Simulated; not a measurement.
Computed results, one entry a study.

### Structural relaxation of a frame of liquid 1,3,5-triphenylbenzene from 473 K (126 atoms)

The cell holds 126 atoms: 72 C and 54 H. Its edges and angles: a = 10.523 Å, b = 11.249 Å, c = 10.898 Å, α = 89.4°, β = 86.4°, γ = 83.2°. 3 1,3,5-triphenylbenzene placed at random, at 1.03 g/cm^3; overlaps pushed apart, then 10 ps at 573 K with MMFF94 bonds, angles, torsions, charges and radii (Halgren, J. Comput. Chem. 17, 490 (1996)) in harmonic and 12-6 forms. Snapshot after 20 ps at 473 K and fixed volume.; then relaxed.

- method: Kohn-Sham DFT, RPBE+D3(BJ), PAW (set soft_2), plane waves
- program: unnamed code
- settings of one run: cutoff 420 eV, 1×1×1 k-mesh, Fermi-Dirac occupations, smearing width 0.05 eV, threads 4, repeats 1×1×1
- cost: 5 runs, 7.8 min in all on 4 threads of Intel Xeon Platinum 8175M at 2.50GHz (Skylake/Cascade Lake), shared host (the runs of this entry)
- notes: One k-point samples the zone, so gaps and level spacings can miss the band edges. The program’s warnings: xc potential rough in thin density. Between filled and empty levels lie 3.27 eV (at Γ alone); a semilocal functional tends to put such gaps too low. In a disordered cell it changes from sample to sample and from frame to frame.
- energy change in the relaxation: -66.44 meV/atom
- r.m.s. displacement: 0.832 Å
- largest displacement: 2.486 Å
- free energy per atom: -151.2289 eV/atom
- pressure: 0.006683 GPa
- r.m.s. force component: 0.00521 eV/Å
- spacing of highest filled and lowest empty level: 3.271 eV
- wall time of the 4 DFT runs: 7.8 min

Relaxation lowers the energy by 66.4 meV/atom and moves atoms by 0.83 Å r.m.s.; the r.m.s. force component goes from 1.2 to 0.0052 eV/Å, the pressure goes from 3.6 to 0.0067 GPa, and the gap from 3.22 to 3.27 eV. Displacements are taken in the final cell, so they leave out its strain. By the final cutoffs no bond was broken or made. The cell shrank by 13.7 % in volume.

[Hosts, paths, dates, database ids (printed as entryN), source tags and the programs' standing remarks are cut or masked in the printed files.]

[The MMFF94 radii named for the starting cell were scaled by 0.96; in molecules described by MMFF94, hydrogen bound to N, O or S took a small fixed 12-6 site in their place.]
